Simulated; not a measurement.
# Polarisability and absorbance of two-dimensional SnS2 (model structure), part 2 of 2

Wanted: the polarisability per area and the absorbance of a SnS2 (model structure) sheet. The structure is a model built here, which may or may not match a known phase.

DFT, PBE, plane-wave PAW, default files, scalar-relativistic, independent-particle optical response without local fields.

So far: The structure; Relaxation.

**3. Ground state and bands**

First the ground state: is it a metal or has it a gap?

This step: DFT, PBE, plane-wave PAW, default files, scalar-relativistic, ground state.

The cell differs from the one that the last finished run ended in (c 29.204 → 17.960 Å).

The input, input.yaml:

```yaml
crystal:
  lattice:
    - [3.7006189972, 3.3e-09, 0.0]
    - [-1.8503095014, 3.2048300596, 0.0]
    - [0.0, 0.0, 17.96]
  atoms:
    - { symbol: Sn, position: [0.0, 0.0, 0.5] }
    - { symbol: S, position: [0.3333333333, 0.6666666667, 0.4176662283] }
    - { symbol: S, position: [0.6666666667, 0.3333333333, 0.5823337717] }
kpoints:
  mp_grid: { grid: [8, 8, 1] }
  band_path:
    path:
      - [0.0, 0.0, 0.0]
      - [0.5, 0.0, 0.0]
      - [0.33333333, 0.33333333, 0.0]
      - [0.0, 0.0, 0.0]
    npoints: 20
scf:
  occupations: { method: fermi_dirac, width: 0.05 }
  n_extra_bands: 7
hamiltonian:
  xc: pbe
  pseudopotentials: { kind: paw }
output:
  forces: true
  stress: true
  populations: true
  write_bands: true
  write_density: true
  write_potential: true
  elf: true
  volumetric_format: npy
```

The run is started by

```
> dft run input.yaml --threads 4 --pin off --max-ram 8192MiB --backend cpu --events-out ev --progress --plain --runs-dir out
```

Numbers of over 12 decimals in the logs are rounded to 6 here.

What it wrote:

```text
[...]
Crystal: 3 atoms, lattice volume = 213.003 Å³
Basis set: ecut = 420 eV, 4177 PW (Γ), exchange–correlation on 50×50×250 points (8 copies of the dense FFT grid, shifted against one another)
Bands: 20, of which v1, the nominal top of the filled ones, is band 13 counted from 1 (12 counted from 0)
Symmetry: 12 space group operations
[...]
k-points: 10 of 64
[...]
SCF iter   1: F=—  HF=-7829.478407 eV  |F-HF|=—  |Δ(HF+E_count)|=         —  Δρ=1.07e-3  dr2=5.05e-3  ethr=1.77e-3  ⟨swp⟩=8.7  Hψ=1400  notcnv=0  defer=2
[...]
SCF iter   8: F=-7829.477394 eV  HF=-7829.477394 eV  |F-HF|=5.53e-8  |Δ(HF+E_count)|=   4.35e-7  Δρ=5.34e-6  dr2=5.25e-8  ethr=3.85e-10  ⟨swp⟩=18.5  Hψ=1893  notcnv=0
SCF 1 converged in 8 iterations: F = -7829.477394 eV  dr2 = 5.25e-8
[...]
NSCF: frozen V_eff on 61 k-points
SCF converged after 8 iterations
Free energy (F): -7829.477394 eV
[...]
Internal energy: -7829.477394 eV  (E = F + TS)
E sigma→0 (E₀):  -7829.477394 eV
Entropy (-TS):   -0.000000 eV (-0.000 meV/atom)
Fermi energy:    -1.822618 eV
[...]
--- Forces (eV/Å), atoms counted from 1 ---
  atom   1  Sn    -0.00000000     0.00000000     0.00000000
  atom   2  S      0.00000000    -0.00000000     0.00116286
  atom   3  S      0.00000000     0.00000000    -0.00116286
  max |Σ_I F_I| component: 7.89e-31 eV/Å
--- Stress (GPa, compression-positive) ---
        0.009607      -0.000000       0.000000
        0.000000       0.009607      -0.000000
        0.000000      -0.000000      -0.002611
  P = ⅓ Tr σ = 0.0055 GPa (0.055 kbar)
--- Band table (eV; the first three rows and the last of 10) ---
  k-point 0: bands = [... 9 lower, -3.1034, -3.1034, -2.7349, -2.7349, -0.3167, 1.1622, 2.7688, 2.7688, ... 3 higher]
  k-point 1: bands = [... 9 lower, -3.5251, -3.3196, -3.3041, -2.6354, 0.1678, 1.8315, 2.6906, 3.1197, ... 3 higher]
  k-point 2: bands = [... 9 lower, -4.2469, -4.1578, -3.1551, -2.6909, -0.0909, 2.2491, 3.5698, 3.7284, ... 3 higher]
  k-point 9: bands = [... 9 lower, -5.9424, -5.3035, -3.3266, -3.0731, -0.0347, 3.4651, 3.5656, 4.5456, ... 3 higher]
--- Löwdin populations: 3 sites ---
  site symbol       q [e]
     0     Sn     13.1946
     1      S      6.3298
     2      S      6.3298
  spilling = 0.005610 (of n_electrons = 26.000000)
```

Run time: 3 s. Hardware: 4 threads of Arm Neoverse V2, shared host; peak memory 0.48 GiB.

This step gave:

| Quantity | Value |
| --- | --- |
| free energy | -7829.4774 eV |
| Fermi energy | -1.823 eV |
| gap by band count | 1.573 eV |
| electrons | 26 |
| symmetry operations | 12 |
| gap on the path | 1.570 eV |
| least direct gap on the path | 1.806 eV |

There is a gap, 1.57 eV on the path, so no carriers' term is needed.

Electronic bands along the path, in eV, zero at the Fermi level; v1 is the highest filled band, c1 the lowest empty one:

```tsv
point	v4	v3	v2	v1	c1	c2	c3	c4
Γ	-1.28	-1.28	-0.91	-0.91	1.51	2.98	4.59	4.59
halfway	-2.42	-2.33	-1.33	-0.87	1.73	4.07	5.39	5.55
M	-2.98	-2.72	-1.25	-1.05	0.76	3.98	5.59	5.62
halfway	-3.75	-3.03	-1.46	-1.20	1.50	4.99	5.40	5.88
K	-4.24	-3.82	-1.38	-1.38	1.85	5.37	5.37	6.66
halfway	-3.37	-2.02	-1.56	-1.09	2.02	4.72	5.11	5.52
Γ	-1.28	-1.28	-0.91	-0.91	1.51	2.98	4.59	4.59
```

Electrostatic potential energy in the ca plane at fractional y = 0.000, with atoms of Sn within 0.2 Å of it. With pseudopotentials it is smooth inside the atoms' cores, unlike the true potential.

Ten even steps from '0' (-15 eV) to '9' (4 eV), each cell a mean:
```
99999999999999999873089406899999999999999999
99999999999999999885101037899999999999999999
99999999999999999877532467889999999999999999
99999999999999998766777776789999999999999999
99999999999999998766777776689999999999999999
99999999999999999877665677789999999999999999
99999999999999999886300157899999999999999999
99999999999999999874045116899999999999999999
99999999999999999872199605899999999999999999
```
Atoms in or near the plane, at fractional coordinates: Sn at (0.50, 0.00).

Valence density in the ca plane at fractional y = 0.000, with atoms of Sn within 0.2 Å of it. It is the smooth field of the valence electrons, not physical close to the nuclei.

Ten steps, logarithmic in the rise over the least value, from '0' (0 e/Å³) to '9' (14 e/Å³), each cell a mean:
```
00000000000000000012589731000000000000000000
00000000000000000012355421100000000000000000
00000000000000000122222222110000000000000000
00000000000000001222211122210000000000000000
00000000000000001222211122210000000000000000
00000000000000001122211222210000000000000000
00000000000000000112234321100000000000000000
00000000000000000012477531000000000000000000
00000000000000000012599731000000000000000000
```
Atoms in or near the plane, at fractional coordinates: Sn at (0.50, 0.00).

**4. Spectrum**

With the density converged, the vertical transitions are summed over the zone.

This step: DFT, PBE, plane-wave PAW, default files, scalar-relativistic, independent-particle optical response without local fields.

input.yaml, the sections that differ from step 3:

```yaml
kpoints:
  mp_grid: { grid: [8, 8, 1] }
scf:
  occupations: { method: fixed }
output:
  optics:
    e_range: [0, 20]
    de: 0.05
    sigma: 0.15
    nscf_kmesh: { grid: [15, 15, 1] }
    bands: { spectra_wanted_up_to: 20 }
# crystal, hamiltonian: as in step 3
```

What it wrote:

```text
[...]
Crystal: 3 atoms, lattice volume = 213.003 Å³
Basis set: ecut = 420 eV, 4177 PW (Γ)
Bands: 17, of which v1, the nominal top of the filled ones, is band 13 counted from 1 (12 counted from 0)
Symmetry: 12 space group operations
[...]
k-points: 10 of 64
[...]
SCF iter   1: F=—  HF=-7829.478334 eV  |F-HF|=—  |Δ(HF+E_count)|=         —  Δρ=1.02e-3  dr2=4.82e-3  ethr=1.77e-3  ⟨swp⟩=6.3  Hψ=904  notcnv=0  defer=19
[...]
SCF iter   9: F=-7829.477458 eV  HF=-7829.477458 eV  |F-HF|=3.64e-12  |Δ(HF+E_count)|=  1.02e-10  Δρ=4.24e-8  dr2=5.08e-12  ethr=1.00e-12  ⟨swp⟩=7.7  Hψ=814  notcnv=0
SCF 1 converged in 9 iterations: F = -7829.477458 eV  dr2 = 5.08e-12
[...]
output.optics: what the bands over the 77 summed would add to eps1, eps2 and the energy-loss function is held between a lower and an upper bound (5 Lanczos steps). eps1, eps2 and their loss function (loss_summed_bands) are given on every row as the summed bands alone make them. Along an axis, on a row where the two bounds hold the loss function to about 1 % of the greater of itself and 0.5 % of |1/eps|, its cell (loss_completed) is given, with the completed eps1 and eps2 that it is formed of (a cell that is left empty reads nan in the table and null in the record). The two bounds hold it so along every axis on all 401 rows up to 20.000 eV. [rest of the remark cut]
SCF converged after 9 iterations
Free energy (F): -7829.477458 eV
[...]
Internal energy: -7829.477458 eV  (E = F + TS)
E sigma→0 (E₀):  -7829.477458 eV
Fermi energy:    -2.635284 eV
[...]
--- Band table (eV; the first three rows and the last of 10) ---
  k-point 0: bands = [... 9 lower, -3.1033, -3.1033, -2.7347, -2.7347, -0.3166, 1.1624, 2.7689, 2.7689]
  k-point 1: bands = [... 9 lower, -3.5250, -3.3194, -3.3039, -2.6353, 0.1679, 1.8317, 2.6909, 3.1198]
  k-point 2: bands = [... 9 lower, -4.2467, -4.1576, -3.1550, -2.6908, -0.0908, 2.2493, 3.5703, 3.7285]
  k-point 9: bands = [... 9 lower, -5.9422, -5.3034, -3.3265, -3.0730, -0.0346, 3.4653, 3.5658, 4.5457]
```

It took 18 s on 4 threads; peak memory 1.1 GiB.

Numbers from this step:

* static polarisability along x: 3.678 Å
* onset (0.5 % absorbance, or the direct gap if higher): 2.085 eV
* strongest absorbance peak: 5.108 eV
* peak absorbance: 23.29 %
* least direct gap on the mesh: 1.823 eV
* bands summed: 77
* spectra valid up to: 26.10 eV
* program's estimate of the k-sum error in Im epsilon: 0.1 %
* electrons in the f-sum: 17.99

The absorbance of the free sheet, E ∥ x or y has structure finer than the step of the table below, so its rows give means over 0.5 eV, whole bins alone (the curve runs from 0 to 20 eV). Peaks (eV: height): 3.95: 20.2, 5.10: 23.3, 6.50: 16.8, 8.90: 13.3.

Table of absorbance of the free sheet, E ∥ x or y by photon energy; means over each step:

```tsv
photon energy (eV)	absorbance of the free sheet, E ∥ x or y (%)
1.0	0
1.5	0.00358
2.0	0.359
2.5	1.37
3.0	4.31
3.5	6.04
4.0	16.9
4.5	12.1
5.0	18.9
5.5	17.5
6.0	13.5
6.5	15.9
7.0	13.0
7.5	7.18
8.0	5.93
8.5	8.52
9.0	12.1
9.5	9.06
10.0	7.81
10.5	5.35
11.0	4.64
11.5	5.13
12.0	4.63
12.5	4.30
13.0	4.10
13.5	3.52
14.0	2.99
14.5	2.44
15.0	2.35
15.5	2.32
16.0	1.75
16.5	1.43
17.0	1.46
17.5	1.59
18.0	1.42
18.5	1.30
19.0	0.980
19.5	0.956
```

The Im polarisability per area, E ∥ x or y has structure finer than the step of the table below, so its rows give means over 0.5 eV, whole bins alone (the curve runs from 0 to 20 eV). Peaks (eV: height): 3.95: 10.3, 5.10: 9.57, 6.50: 4.92, 8.90: 2.73.

Im polarisability per area, E ∥ x or y against photon energy; means over each step:

```tsv
photon energy (eV)	Im polarisability per area, E ∥ x or y (Å)
1.0	0
1.5	0.00330
2.0	0.272
2.5	0.862
3.0	2.35
3.5	2.91
4.0	8.15
4.5	4.83
5.0	7.48
5.5	6.14
6.0	4.12
6.5	4.63
7.0	3.41
7.5	1.63
8.0	1.24
8.5	1.73
9.0	2.42
9.5	1.66
10.0	1.34
10.5	0.849
11.0	0.696
11.5	0.741
12.0	0.637
12.5	0.565
13.0	0.518
13.5	0.425
14.0	0.347
14.5	0.272
15.0	0.252
15.5	0.241
16.0	0.175
16.5	0.139
17.0	0.137
17.5	0.145
18.0	0.126
18.5	0.112
19.0	0.0820
19.5	0.0778
```

The Re polarisability per area, E ∥ x or y by photon energy:

```tsv
photon energy (eV)	Re polarisability per area, E ∥ x or y (Å)
0.0	3.68
0.5	3.73
1.0	3.88
1.5	4.21
2.0	4.91
2.5	5.57
3.0	5.81
3.5	6.34
4.0	2.93
4.5	2.40
5.0	4.03
5.5	-1.17
6.0	-1.55
6.5	-1.25
7.0	-2.75
7.5	-2.18
8.0	-1.20
8.5	-0.440
9.0	-1.43
9.5	-1.62
10.0	-1.72
10.5	-1.45
11.0	-1.17
11.5	-1.05
12.0	-1.02
12.5	-0.911
13.0	-0.935
13.5	-0.880
14.0	-0.833
14.5	-0.755
15.0	-0.696
15.5	-0.649
16.0	-0.635
16.5	-0.547
17.0	-0.482
17.5	-0.461
18.0	-0.463
18.5	-0.414
19.0	-0.404
19.5	-0.354
20.0	-0.321
```

**5. Static response with local fields**

A static field by perturbation theory: the induced potential is included, and the Born charges come with it.

This step: DFT, PBE, plane-wave PAW, default files, scalar-relativistic, static field response by perturbation theory with local fields.

input.yaml, the sections that differ from step 4:

```yaml
crystal:
  lattice:
    - [3.7006189972, 3.3e-09, 0.0]
    - [-1.8503095014, 3.2048300596, 0.0]
    - [0.0, 0.0, 17.96]
  atoms:
    - { symbol: Sn, position: [0.0, 0.0, 0.5] }
    - { symbol: S, position: [0.3333333333, 0.6666666667, 0.4176662283] }
    - { symbol: S, position: [0.6666666667, 0.3333333333, 0.5823337717] }
  periodic: [true, true, false]
dielectric: {}
# kpoints, scf, hamiltonian: as in step 4
# output: removed
```

What it wrote:

```text
[...]
Warning: crystal.symmetry: narrowed to the stabiliser of the run's FFT grids — unitary ops 12 → 6. A dielectric: run reduces its k-points by its symmetry operations and, unless it solves one direction alone, fills in the field directions that it does not solve by them, which is exact only for operations that map its FFT grids onto themselves: under any other, a row that it fills in would bear another direction's share of the grids' error, or an atom's Born charges a like atom's. Excluded: 6 operations. The run can therefore solve more perturbations, solve them on more k-points, or both, and cost more. [rest of the remark cut]
[...]
Crystal: 3 atoms, lattice volume = 352.414 Å³
Basis set: ecut = 420 eV, 6903 PW (Γ), exchange–correlation on 50×50×400 points (8 copies of the dense FFT grid, shifted against one another)
Bands: 17, of which v1, the nominal top of the filled ones, is band 13 counted from 1 (12 counted from 0)
Symmetry: 12 space group operations
k-points: 21 of 64 (irreducible under 2 space group operations, time reversal used)
[...]
SCF iter   1: F=—  HF=-7829.476947 eV  |F-HF|=—  |Δ(HF+E_count)|=         —  Δρ=7.94e-4  dr2=4.96e-3  ethr=1.77e-3  ⟨swp⟩=8.5  Hψ=2257  notcnv=0  defer=40
[...]
SCF iter   9: F=-7829.477382 eV  HF=-7829.477382 eV  |F-HF|=9.09e-12  |Δ(HF+E_count)|=  1.68e-10  Δρ=3.48e-8  dr2=2.67e-12  ethr=1.00e-12  ⟨swp⟩=14.6  Hψ=2974  notcnv=0
SCF 1 converged in 9 iterations: F = -7829.477382 eV  dr2 = 2.67e-12
[...]
DFPT response loops at Γ: preconditioner auto → none (the input reference at scf.mixing.eps_inf says where Resta's filter doesn't serve); β = 0.50; Broyden in place of MSR1
── the response to a field inside a basis, on 8×8×1 k-points: an SCF that follows is theirs, and a resumed run solves both again ──
Bands: 14, of which v1, the nominal top of the filled ones, is band 13 counted from 1 (12 counted from 0)
k-points: 20 of 64 (irreducible under 2 space group operations, time reversal used)
[...]
Eigensolver: Dense (20 Hₖ)
SCF iter   1: F=—  HF=-7829.474070 eV  |F-HF|=—  |Δ(HF+E_count)|=         —  Δρ=4.27e-5  dr2=2.15e-6  ethr=1.00e-1
[...]
SCF iter   4: F=-7829.474073 eV  HF=-7829.474073 eV  |F-HF|=1.10e-8  |Δ(HF+E_count)|=   8.06e-9  Δρ=2.16e-6  dr2=2.23e-8  ethr=9.63e-10
SCF 1 converged in 4 iterations: F = -7829.474073 eV  dr2 = 2.23e-8
[...]
SCF converged after 9 iterations
Free energy (F): -7829.477382 eV
[...]
Internal energy: -7829.477382 eV  (E = F + TS)
E sigma→0 (E₀):  -7829.477382 eV
Fermi energy:    -6.828556 eV
[...]
--- Band table (eV; the first three rows and the last of 21) ---
  k-point 0: bands = [... 9 lower, -7.2965, -7.2965, -6.9280, -6.9280, -4.5099, -3.0309, -1.4244, -1.4244]
  k-point 1: bands = [... 9 lower, -7.7183, -7.5127, -7.4972, -6.8286, -4.0253, -2.3616, -1.5022, -1.0734]
  k-point 2: bands = [... 9 lower, -8.4400, -8.3509, -7.3483, -6.8840, -4.2841, -1.9441, -0.6237, -0.4647]
  k-point 20: bands = [... 9 lower, -9.9061, -9.0250, -7.7428, -7.0882, -4.1516, -1.0617, -0.4171, 0.1152]
--- Dielectric response (ions clamped): 3 representative field directions + reference, inside a basis on a mesh of 64 k-points (Σ response iterations 15) ---
  ε∞ (high-frequency dielectric tensor):
        2.439439     0.000000     0.000000
        0.000000     2.439439     0.000000
        0.000000     0.000000     1.160349
  α∞ (the layer's polarisability for a field applied outside it; Å, Gaussian; ε∞ is over the cell's 29.715 Å):
        3.403745     0.000000     0.000000
        0.000000     3.403745     0.000000
        0.000000     0.000000     0.379167
  Born effective charges Z* (e; rows j = field, columns β = displacement):
    site 0:
         4.88642    0.00000   -0.00000
         0.00000    4.88642   -0.00000
        -0.00000   -0.00000    0.35495
    site 1:
        -2.44321   -0.00000    0.00000
        -0.00000   -2.44321    0.00000
        -0.00000    0.00000   -0.17747
    site 2:
        -2.44321   -0.00000    0.00000
        -0.00000   -2.44321    0.00000
         0.00000    0.00000   -0.17747
  Z* charge neutrality: 1.187e-2 e pre-enforcement
  solved inside a basis spanned on kpoints, on 8×8×1 k-points, its susceptibility summed on 12×12×1: ε∞ is read to err by 7.1e-3, Z* by 4.7e-2 e (field_mesh: kpoints solves on kpoints); Z* is corrected for what the basis lacks
```

Elapsed: 32 s, on 4 threads; peak memory 1.1 GiB.

Read-outs, printed or worked out from the files:

```
static polarisability along x : 3.404 Å
```

Polarisability per area with local fields (Å):

```
3.40 0.00 0.00
0.00 3.40 0.00
0.00 0.00 0.38
```

Diagonal elements. Born, by row:

```tsv
atom	Z*xx (e)	Z*yy (e)	Z*zz (e)
Sn1	4.886	4.886	0.355
S2	-2.443	-2.443	-0.177
S3	-2.443	-2.443	-0.177
```

The principal values of the polarisability per area with local fields are 0.38, 3.40 and 3.40 Å.

**6. Outcome**

| Item | Value |
| --- | --- |
| gap on the path | 1.57 eV |
| least direct gap on the path | 1.81 eV |
| static polarisability along x | 3.68 Å |
| onset (0.5 % absorbance, or the direct gap if higher) | 2.09 eV |
| strongest absorbance peak | 5.11 eV |
| peak absorbance | 23.3 % |
| static polarisability along x (static response with local fields) | 3.40 Å |

In words: At this level (PBE, independent particles) the SnS2 sheet has a static in-plane polarisability of 3.68 Å (3.40 Å with local fields) and absorbs 0.8 % of green light at normal incidence. The gap is indirect (1.57 eV), so absorption without phonons can begin only at the direct gap of 1.81 eV. In the base run the highest peak of the absorbance is 23.3 % of normally incident light, at 5.11 eV (E ∥ x, up to 20 eV). With local fields and the functional's kernel the static response is 3.40 against 3.68 for independent particles (-7 %). In the base spectrum excitons and phonon-assisted transitions are missing, and so are local fields; PBE gaps are as a rule too small, which pulls the onset down and the polarisability up. In the base run ε includes the program's bounded estimate of what the bands above those summed add. Spin-orbit coupling is left out although heavy atoms are present. In the base run the cell is 18.0 Å high, and the in-plane polarisability is (ε − 1) times that height over 4π; a run in another cell uses its own height.

[Logs are printed without paths, hosts, clocks, repeated set-up lines and the standing remarks that a program may print on its own settings, such as how far it seeks lower states.]

[Hosts, paths, dates, database ids (printed as entryN), source tags and the programs' standing remarks are cut or masked in the printed files.]
